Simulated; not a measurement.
# Defect states of Mg on the Ga site (charge -1) in GaP

Where do the states of Mg on the Ga site (charge -1) in GaP lie, and how far does G0W0 move them?

Method: LDA, HSE06 and G0W0 in a supercell, plane waves, PAW.

## (1) The starting structure

The cell holds 32 atoms: 1 Mg, 15 Ga and 16 P. Cell: a = 9.441 Å, b = 9.441 Å, c = 9.441 Å, α = 109.5°, β = 109.5°, γ = 109.5°. It derives from GaP. Nearest the centre at fractional (0.000, 0.000, 0.000): Mg1 at 0.00 Å, P17 at 2.46 Å, P22 at 2.46 Å, P29 at 2.46 Å, P20 at 2.46 Å, Ga2 at 3.87 Å, Ga8 at 3.87 Å, Ga4 at 3.87 Å. The cell carries charge −1.

The structure was relaxed with LDA (ions only). The runs that relaxed it are not among those shown.

## (2) The perfect supercell: LDA

This step: DFT, LDA, plane waves, PAW; PAW set soft_1.

Contents of input.yaml:

```yaml
crystal:
  lattice:
    - [-5.4505, 5.4505, -5.4505]
    - [5.4505, 5.4505, 5.4505]
    - [5.4505, -5.4505, -5.4505]
  atoms:
    - { symbol: Ga, position: [0.0, 0.0, 0.0] }
    - { symbol: Ga, position: [0.25, 0.5, 0.25] }
    - { symbol: Ga, position: [0.5, 0.0, 0.5] }
    - { symbol: Ga, position: [0.75, 0.5, 0.75] }
    - { symbol: Ga, position: [0.75, 0.25, 0.0] }
    - { symbol: Ga, position: [0.0, 0.75, 0.25] }
    - { symbol: Ga, position: [0.25, 0.25, 0.5] }
    - { symbol: Ga, position: [0.5, 0.75, 0.75] }
    - { symbol: Ga, position: [0.5, 0.5, 0.0] }
    - { symbol: Ga, position: [0.75, 0.0, 0.25] }
    - { symbol: Ga, position: [0.0, 0.5, 0.5] }
    - { symbol: Ga, position: [0.25, 0.0, 0.75] }
    - { symbol: Ga, position: [0.25, 0.75, 0.0] }
    - { symbol: Ga, position: [0.5, 0.25, 0.25] }
    - { symbol: Ga, position: [0.75, 0.75, 0.5] }
    - { symbol: Ga, position: [0.0, 0.25, 0.75] }
    - { symbol: P, position: [0.0, 0.25, 0.0] }
    - { symbol: P, position: [0.25, 0.75, 0.25] }
    - { symbol: P, position: [0.5, 0.25, 0.5] }
    - { symbol: P, position: [0.75, 0.75, 0.75] }
    - { symbol: P, position: [0.75, 0.5, 0.0] }
    - { symbol: P, position: [0.0, 0.0, 0.25] }
    - { symbol: P, position: [0.25, 0.5, 0.5] }
    - { symbol: P, position: [0.5, 0.0, 0.75] }
    - { symbol: P, position: [0.5, 0.75, 0.0] }
    - { symbol: P, position: [0.75, 0.25, 0.25] }
    - { symbol: P, position: [0.0, 0.75, 0.5] }
    - { symbol: P, position: [0.25, 0.25, 0.75] }
    - { symbol: P, position: [0.25, 0.0, 0.0] }
    - { symbol: P, position: [0.5, 0.5, 0.25] }
    - { symbol: P, position: [0.75, 0.0, 0.5] }
    - { symbol: P, position: [0.0, 0.5, 0.75] }
kpoints:
  mp_grid: { grid: [2, 2, 2] }
hamiltonian:
  xc: lda
  pseudopotentials: { kind: paw, paw: { folder: soft_1 }, xc_functional: pbe }
scf:
  occupations: { method: fixed }
  n_extra_bands: 11
output:
  eigenvalues: true
```

Launch:

```sh
> dft run input.yaml --threads 8 --pin off --max-ram 17510MiB --backend cpu --events-out ev --progress --plain --runs-dir out
```

Numbers of over 12 decimals in the logs are rounded to 6 here.

The log of the run:

```text
scf.n_extra_bands = 11 over 144 filled bands (N_el = 288.0): the run solves 155 bands
Engine: dft, aarch64-unknown-linux-gnu
Pseudopotentials: kind: paw
Pseudopotential: Ga, paw, valence charge 13, recommended cutoff 420 eV (normal), soft_1/Ga.paw
Pseudopotential: P, paw, valence charge 5, recommended cutoff 420 eV (normal), soft_1/P.paw
Functional definition: SPW92
  exchange = slater_x
  correlation = pw_c
[...]
E_core_change = 29.533327  (= ΣΔE_core)
  E_smearing   = -0.000000  (= −TS)
  E_closure    = 0.000000  (closes the sum)
  Σ components = -70940.104983   (vs F -70940.104983, Δ=0.00e0)
--- Band table (eV) ---
  k-point 0: bands = [... 140 lower, 5.6111, 6.8277, 6.8277, 6.8277, 8.3241, 8.3241, 8.3241, 8.4357, ... 7 higher]
  k-point 1: bands = [... 140 lower, 5.4516, 5.4516, 6.5546, 6.5546, 8.8683, 8.8683, 9.4188, 9.4188, ... 7 higher]
  k-point 2: bands = [... 140 lower, 5.6976, 5.6976, 5.6976, 5.6976, 8.3278, 8.3278, 8.3278, 8.3278, ... 7 higher]
[key lines of the parts left out:]
SCF converged after 9 iterations
Free energy (F): -70940.104983 eV
Fermi energy:    6.827731 eV
```

Elapsed: 3.1 s, on 8 threads of Arm Neoverse V2, shared host; peak memory 1.7 GiB.

Numbers from this step:

| Property | Result |
| --- | --- |
| gap | 1.496 eV |
| valence top at | k = Γ |
| conduction bottom at | k = Γ |
| least direct gap | 1.496 eV |

In a supercell the zone is folded, so edges from different points of the primitive zone can meet at one k.

## (3) The perfect supercell: G0W0

Now the one-shot GW correction: screening in the RPA, then the self-energy of the levels asked for. This step takes PAW set soft_1 files.

This step: G0W0 on LDA, plane waves, PAW; PAW set soft_1.

Changes to input.yaml since step 2:

```diff
@@ -45,4 +45,6 @@
   occupations: { method: fixed }
-  n_extra_bands: 11
-output:
-  eigenvalues: true
+gw:
+  n_empty_bands: 683
+  ecut_chi: 85.0
+  qp_bands: [v5, c5]
+  screening: { model: contour_deformation }
```

The log of the run:

```text
[...]
Crystal: 32 atoms, lattice volume = 647.693 Å³
Basis set: ecut = 420 eV, 12623 PW (Γ)
Bands: 176, of which v1, the nominal top of the filled ones, is band 144 counted from 1 (143 counted from 0)
Symmetry: 384 space group operations
[...]
k-points: 3 of 8
[...]
0   147      8.3241    -6.9468    -3.6408   -10.9981  0.7871     8.7371     8.7346  root
[...]
2   146      8.3278    -9.4661    -3.6825   -13.9190  0.7777     9.1079     9.0981  root
     2   147      8.3278    -9.4661    -3.6825   -13.9190  0.7777     9.1079     9.0981  root
     2   148      8.3278    -9.4661    -3.6825   -13.9190  0.7777     9.1079     9.0981  root
     2   149      8.8684    -7.6153    -3.7353   -11.9576  0.7802     9.4814     9.4754  root
[key lines of the parts left out:]
SCF converged after 9 iterations
Free energy (F): -70940.104983 eV
Fermi energy:    6.827730 eV
```

Run time: 5.6 min. Hardware: 8 threads; peak memory 7.9 GiB.

This step gave:

| Property | Result |
| --- | --- |
| bands summed | 827 |
| RPA ε∞ on this mesh (eigenvalues) | 12.49, 12.49, 12.49 |
| plane waves in the screening matrix | 1157 |
| G0W0 gap on the mesh | 1.978 eV |
| k of the valence top | 0, 0, 0 |
| k of the conduction bottom | 0, 0, 0 |
| starting gap on the mesh | 1.496 eV |
| least direct G0W0 gap on the computed points | 1.978 eV |

The gap on the mesh goes from 1.50 eV to 1.98 eV, a correction of +0.48 eV. Between the two edge states, bare exchange in place of the xc potential would open the gap by 5.58 eV, and correlation takes back 5.09 eV.

## (4) The perfect supercell: HSE06

The screened hybrid is the usual rung above semilocal functionals: a quarter of exact exchange, cut off beyond a few ångström.

This step: DFT, HSE06, plane waves, PAW; PAW set soft_1.

Changes to input.yaml since step 3:

```diff
@@ -41,10 +41,8 @@
 hamiltonian:
-  xc: lda
-  pseudopotentials: { kind: paw, paw: { folder: soft_1 }, xc_functional: pbe }
+  xc: hse06
+  pseudopotentials: { kind: paw, paw: { folder: soft_1 } }
 scf:
   occupations: { method: fixed }
-gw:
-  n_empty_bands: 683
-  ecut_chi: 85.0
-  qp_bands: [v5, c5]
-  screening: { model: contour_deformation }
+  n_extra_bands: 7
+output:
+  eigenvalues: true
```

The log of the run:

```text
[...]
davidson cushion auto → on  (no smearing: the cushion is to keep the highest requested band from converging to the state above it; pin scf.eigensolver.cushion to override)
Crystal: 32 atoms, lattice volume = 647.693 Å³
Basis set: ecut = 420 eV, 12623 PW (Γ)
Bands: 151, of which v1, the nominal top of the filled ones, is band 144 counted from 1 (143 counted from 0)
Symmetry: 384 space group operations
[...]
k-points: 3 of 8
[...]
Free energy (F): -72649.805275 eV
Frozen-core exchange: fock
[...]
Internal energy: -72649.805275 eV  (E = F + TS)
E sigma→0 (E₀):  -72649.805275 eV
Fermi energy:    6.633355 eV
[...]
--- Band table (eV) ---
  k-point 0: bands = [... 140 lower, 5.3359, 6.6334, 6.6334, 6.6334, 8.9228, 8.9228, 8.9228, 9.1981, ... 3 higher]
  k-point 1: bands = [... 140 lower, 5.2110, 5.2110, 6.3447, 6.3447, 9.5480, 9.5480, 10.2052, 10.2052, ... 3 higher]
  k-point 2: bands = [... 140 lower, 5.4221, 5.4221, 5.4221, 5.4221, 9.1409, 9.1409, 9.1409, 9.1409, ... 3 higher]
```

Wall time 84 s (8 threads); peak memory 6.8 GiB; 10 min of CPU time.

This step gave:

```yaml
gap: 2.289 eV
valence_top_at: k = Γ
conduction_bottom_at: k = Γ
least_direct_gap: 2.289 eV
```

The gap stands +0.79 eV against LDA.

## (5) Is the closed shell lowest? The triplet at this geometry

This step: DFT, LDA, plane waves, PAW; PAW set soft_1.

Contents of input.yaml:

```yaml
crystal:
  lattice:
    - [-5.4505, 5.4505, -5.4505]
    - [5.4505, 5.4505, 5.4505]
    - [5.4505, -5.4505, -5.4505]
  atoms:
    - { symbol: Mg, position: [0.0, 0.0, 0.0] }
    - { symbol: Ga, position: [0.2486194623, 0.5021909205, 0.2486194623] }
    - { symbol: Ga, position: [0.5, 0.0, 0.5] }
    - { symbol: Ga, position: [0.7464285418, 0.4978090795, 0.7464285418] }
    - { symbol: Ga, position: [0.7513805377, 0.2535714582, 0.0] }
    - { symbol: Ga, position: [0.0, 0.7513805377, 0.2535714582] }
    - { symbol: Ga, position: [0.2486194623, 0.2486194623, 0.5021909205] }
    - { symbol: Ga, position: [0.4978090795, 0.7464285418, 0.7464285418] }
    - { symbol: Ga, position: [0.5, 0.5, 0.0] }
    - { symbol: Ga, position: [0.7513805377, 0.0, 0.2535714582] }
    - { symbol: Ga, position: [0.0, 0.5, 0.5] }
    - { symbol: Ga, position: [0.2535714582, 0.0, 0.7513805377] }
    - { symbol: Ga, position: [0.2535714582, 0.7513805377, 0.0] }
    - { symbol: Ga, position: [0.5021909205, 0.2486194623, 0.2486194623] }
    - { symbol: Ga, position: [0.7464285418, 0.7464285418, 0.4978090795] }
    - { symbol: Ga, position: [0.0, 0.2535714582, 0.7513805377] }
    - { symbol: P, position: [0.0, 0.2604343988, 0.0] }
    - { symbol: P, position: [0.2508004363, 0.7525931615, 0.2508004363] }
    - { symbol: P, position: [0.4982072747, 0.2474068385, 0.4982072747] }
    - { symbol: P, position: [0.7395656012, 0.7395656012, 0.7395656012] }
    - { symbol: P, position: [0.7491995637, 0.5017927253, 0.0] }
    - { symbol: P, position: [0.0, 0.0, 0.2604343988] }
    - { symbol: P, position: [0.2474068385, 0.4982072747, 0.4982072747] }
    - { symbol: P, position: [0.5017927253, 0.0, 0.7491995637] }
    - { symbol: P, position: [0.5017927253, 0.7491995637, 0.0] }
    - { symbol: P, position: [0.7525931615, 0.2508004363, 0.2508004363] }
    - { symbol: P, position: [0.0, 0.7491995637, 0.5017927253] }
    - { symbol: P, position: [0.2508004363, 0.2508004363, 0.7525931615] }
    - { symbol: P, position: [0.2604343988, 0.0, 0.0] }
    - { symbol: P, position: [0.4982072747, 0.4982072747, 0.2474068385] }
    - { symbol: P, position: [0.7491995637, 0.0, 0.5017927253] }
    - { symbol: P, position: [0.0, 0.5017927253, 0.7491995637] }
total_charge: -1
kpoints:
  mp_grid: { grid: [2, 2, 2] }
hamiltonian:
  xc: lda
  pseudopotentials: { kind: paw, paw: { folder: soft_1 }, xc_functional: pbe }
scf:
  occupations: { method: fermi_dirac, width: 0.01 }
  n_extra_bands: 14
output:
  eigenvalues: true
magnetization:
  spin_polarized: true
  initial_magnetization: 2.0
  spin_locking: { lock_magnetization: hard }
```

The log of the run:

```text
Warning: the band count 158 (scf.n_extra_bands) hosts the net moment |M| = 2.0000 μB (N_el = 286) but caps the reachable moment at 2·n_bands − N_el = 30.0000 μB, below the 176 bands that the automatic rule leaves for it — a moment growing past the seed, or the majority channel's smearing tail, pins there with fewer empty majority states than that count leaves; raise or omit scf.n_extra_bands unless the cap is intended
[...]
k-point 0 ↑: bands = [... 139 lower, 5.7810, 6.7220, 6.7220, 6.7220, 8.1994, 8.1994, 8.1994, 8.2942, ... 11 higher]
  k-point 1 ↑: bands = [... 139 lower, 5.4621, 5.7918, 6.3956, 6.5176, 8.6805, 8.8406, 9.2388, 9.2674, ... 11 higher]
  k-point 2 ↑: bands = [... 139 lower, 5.5602, 5.8785, 5.8785, 5.8785, 8.1958, 8.1958, 8.1958, 8.4538, ... 11 higher]
  k-point 2 ↓: bands = [... 139 lower, 5.6209, 5.9623, 5.9623, 5.9623, 8.2517, 8.2517, 8.2517, 8.5013, ... 11 higher]
[key lines of the parts left out:]
SCF converged after 11 iterations
Magnetization: 2.0000 μB (144.0000 up, 142.0000 down)
Free energy (F): -69125.857414 eV
Fermi energy:    7.479994 (↑ 8.382377, ↓ 6.577611) eV
```

Run time: 8.4 s. Hardware: 8 threads; peak memory 2.6 GiB; 63 s of CPU time.

## (6) The defect cell: LDA

Changes to input.yaml since step 5:

```diff
@@ -45,9 +45,17 @@
 scf:
-  occupations: { method: fermi_dirac, width: 0.01 }
-  n_extra_bands: 14
+  occupations: { method: fixed }
+  n_extra_bands: 11
 output:
   eigenvalues: true
-magnetization:
-  spin_polarized: true
-  initial_magnetization: 2.0
-  spin_locking: { lock_magnetization: hard }
+  band_densities:
+    - { bands: [v5, v5] }
+    - { bands: [v4, v4] }
+    - { bands: [v3, v3] }
+    - { bands: [v2, v2] }
+    - { bands: [v1, v1] }
+    - { bands: [c1, c1] }
+    - { bands: [c2, c2] }
+    - { bands: [c3, c3] }
+    - { bands: [c4, c4] }
+    - { bands: [c5, c5] }
+  volumetric_format: npy
```

The log of the run:

```text
[...]
Crystal: 32 atoms, lattice volume = 647.693 Å³
Basis set: ecut = 420 eV, 12623 PW (Γ)
Bands: 154, of which v1, the nominal top of the filled ones, is band 143 counted from 1 (142 counted from 0)
Symmetry: 24 space group operations
[...]
k-points: 3 of 8
[...]
SCF iter   1: F=—  HF=-69130.965308 eV  |F-HF|=—  |Δ(HF+E_count)|=         —  Δρ=4.08e-2  dr2=1.29e1  ethr=3.10e-3  ⟨swp⟩=5.7  Hψ=1584  notcnv=0  defer=25
[...]
SCF iter  10: F=-69127.426415 eV  HF=-69127.426415 eV  |F-HF|=2.45e-8  |Δ(HF+E_count)|=   1.69e-8  Δρ=2.82e-6  dr2=7.56e-8  ethr=3.50e-11  ⟨swp⟩=13.3  Hψ=2491  notcnv=0
SCF 1 converged in 10 iterations: F = -69127.426415 eV  dr2 = 7.56e-8
[...]
SCF converged after 10 iterations
Free energy (F): -69127.426415 eV
[...]
Internal energy: -69127.426415 eV  (E = F + TS)
E sigma→0 (E₀):  -69127.426415 eV
Fermi energy:    6.803036 eV
[...]
--- Band table (eV) ---
  k-point 0: bands = [... 139 lower, 5.8764, 6.8030, 6.8030, 6.8030, 8.2314, 8.2314, 8.2314, 8.3383, ... 7 higher]
  k-point 1: bands = [... 139 lower, 5.5816, 5.9117, 6.4446, 6.6143, 8.7047, 8.8834, 9.2699, 9.3045, ... 7 higher]
  k-point 2: bands = [... 139 lower, 5.6181, 5.9967, 5.9967, 5.9967, 8.2310, 8.2310, 8.2310, 8.4864, ... 7 higher]
--- Band densities, each state counted as filled ---
  window                                       electrons  max residual (eV)  cut levels
  bands: [v5, v5]                               2.000000             1.1e-5           2
  bands: [v4, v4]                               2.000000             1.1e-5           2
  bands: [v3, v3]                               2.000000             1.5e-5           2
  bands: [v2, v2]                               2.000000             1.5e-5           2
  bands: [v1, v1]                               2.000000             1.5e-5           2
  bands: [c1, c1]                               2.000000             2.4e-6           2
  bands: [c2, c2]                               2.000000             2.4e-6           2
  bands: [c3, c3]                               2.000000             2.4e-6           2
  bands: [c4, c4]                               2.000000             1.9e-6           0
  bands: [c5, c5]                               2.000000             1.4e-6           2
```

Elapsed: 15 s, on 8 threads; peak memory 2.2 GiB; 1.8 min of CPU time.

This step gave:

```yaml
highest_filled_to_lowest_empty_level: 1.428 eV
highest_filled_level_at: k = Γ
lowest_empty_level_at: k = (-0.500, -0.500, -0.500)
least_direct_gap: 1.428 eV
```

Levels on the run's own zero; densities are means over the k mesh. Frontier bands, by row:

```csv
band,lowest (eV),highest (eV),share of its density within 3 A of the centre,share of the cell's volume,participation ratio
v5,5.367,5.876,0.2614,0.1746,0.4397
v4,5.582,5.876,0.3658,0.1746,0.2261
v3,5.912,6.803,0.3732,0.1746,0.2037
v2,5.997,6.803,0.1412,0.1746,0.3801
v1,5.997,6.803,0.2798,0.1746,0.288
c1,8.231,8.705,0.0857,0.1746,0.7982
c2,8.231,8.883,0.2133,0.1746,0.8227
c3,8.231,9.27,0.0779,0.1746,0.6323
c4,8.338,9.305,0.0983,0.1746,0.5249
c5,8.417,9.312,0.1373,0.1746,0.6222
```

Band density in the ac plane at fractional y = 0.000, through the centre, with atoms of Mg and Ga and P within 0.45 Å of it.

Values in units of 1e-2 Å⁻³, 13 rows by 16 columns, each cell a mean:
```
0.6 1.0 1.6 1.4 1.4 1.5 0.3 0.0 0.1 0.1 0.1 0.0 0.1 0.4 0.6 0.5
0.5 0.5 0.6 0.9 0.9 0.3 0.1 0.4 0.7 0.6 0.2 0.0 0.1 0.4 0.6 0.6
0.1 0.1 0.2 0.4 0.5 0.3 0.9 1.3 1.0 0.9 0.2 0.0 0.1 0.2 0.2 0.2
0.0 0.1 0.1 0.4 0.7 0.7 1.3 0.8 0.7 0.7 0.2 0.0 0.0 0.0 0.0 0.0
0.1 0.1 0.1 0.1 0.3 0.4 0.4 0.7 0.9 0.4 0.2 0.2 0.2 0.3 0.2 0.1
0.1 0.1 0.0 0.0 0.0 0.0 0.1 0.3 0.3 0.3 0.6 0.8 0.8 1.1 0.4 0.1
0.0 0.0 0.0 0.0 0.0 0.1 0.2 0.5 0.7 0.4 0.9 0.7 0.8 1.1 0.3 0.0
0.5 0.4 0.2 0.0 0.0 0.1 0.3 0.2 0.2 0.2 0.5 1.2 1.4 0.5 0.1 0.2
1.9 1.3 0.4 0.1 0.0 0.1 0.1 0.1 0.0 0.1 0.4 0.8 0.5 0.2 0.5 1.5
0.8 1.0 0.3 0.1 0.0 0.0 0.0 0.0 0.0 0.0 0.2 0.6 0.8 0.4 1.2 1.2
2.1 1.1 0.4 0.2 0.2 0.2 0.1 0.0 0.0 0.0 0.1 0.2 0.3 0.4 0.9 1.8
1.2 0.8 0.7 0.8 0.8 0.9 0.5 0.1 0.0 0.1 0.1 0.1 0.1 0.2 0.7 1.3
0.6 0.8 1.7 1.8 0.7 2.0 0.7 0.1 0.0 0.1 0.1 0.0 0.0 0.2 0.6 0.6
```
Columns run along a (9.4 Å), rows up along c (9.4 Å). Atoms in or near the plane, at fractional coordinates: Mg at (0.00, 0.00), Ga at (0.50, 0.50), Ga at (0.75, 0.25), Ga at (0.25, 0.75), P at (0.00, 0.26), P at (0.50, 0.75), P at (0.26, 0.00), P at (0.75, 0.50).

Band density in the ac plane at fractional y = 0.000, through the centre, with atoms of Mg and Ga and P within 0.45 Å of it.

Ten steps, logarithmic in the rise over the least value, from '_' (0.000 Å⁻³) to '@' (0.078 Å⁻³), each cell a mean:
```
++==**%%@@@@++**%%##**==::________________..::::--==
::==**##%%##++####**==::..______________..::--------
::--==++++++++****++--..__....::....____..::--==--::
..::::------======--....::::------::..__..::----::::
____....::----::::::::--==--====--::........::::..__
______..::--++==::--==++==..======::............____
__________::==----==++**==::======::::........______
__________..::::--==++++----====----::::::::....____
__________..::::::------::--======----------::..____
____________......::......--================--..____
________________......____::--==============--..____
........________....::..--++----------..::--::______
------::::..__..::------==--__..::--======--..__..::
++++++==--......::--====--..__..::==++**++::__..--==
####**++--....::--======--::....--==++++--..::==++**
%%%%**==::....::--------::......::--==--::::==++##%%
##**==--......::::::::::..____..::--::--::--++**##%%
==****==::..............______..::::--++==--++****==
@@@@##++::..............________....::====--==++**%%
@@%%##==::::::....::::::..____________::::--==**%%@@
%%##++==--====--::====--::..__________....::==**%%%%
**++==++**##**++++****==--..______________..--++**##
::--==**%%@@%%++######++--..______________..::--====
++::**%%@@@@##++%%%%##++--..________________..::--++
```
Columns run along a (9.4 Å), rows up along c (9.4 Å). Atoms in or near the plane, at fractional coordinates: Mg at (0.00, 0.00), Ga at (0.50, 0.50), Ga at (0.75, 0.25), Ga at (0.25, 0.75), P at (0.00, 0.26), P at (0.50, 0.75), P at (0.26, 0.00), P at (0.75, 0.50).

The triplet lies +1.57 eV from this closed shell.

[end of part 1 of 2]

[Paths, hosts, dates, memory and timing lines, banners, echoed tables and standing remarks are left out of the program output.]

[Logs are printed without paths, hosts, clocks, repeated set-up lines and the standing remarks that a program may print on its own settings, such as how far it seeks lower states.]

[Runs of the session that timed out or met a known fault of the program may be left out.]

[Cells called generated may have been cut or substituted from an entry of the Crystallography Open Database or the Materials Project.]

[Hosts, paths, dates, database ids (printed as entryN), source tags and the programs' standing remarks are cut or masked in the printed files.]
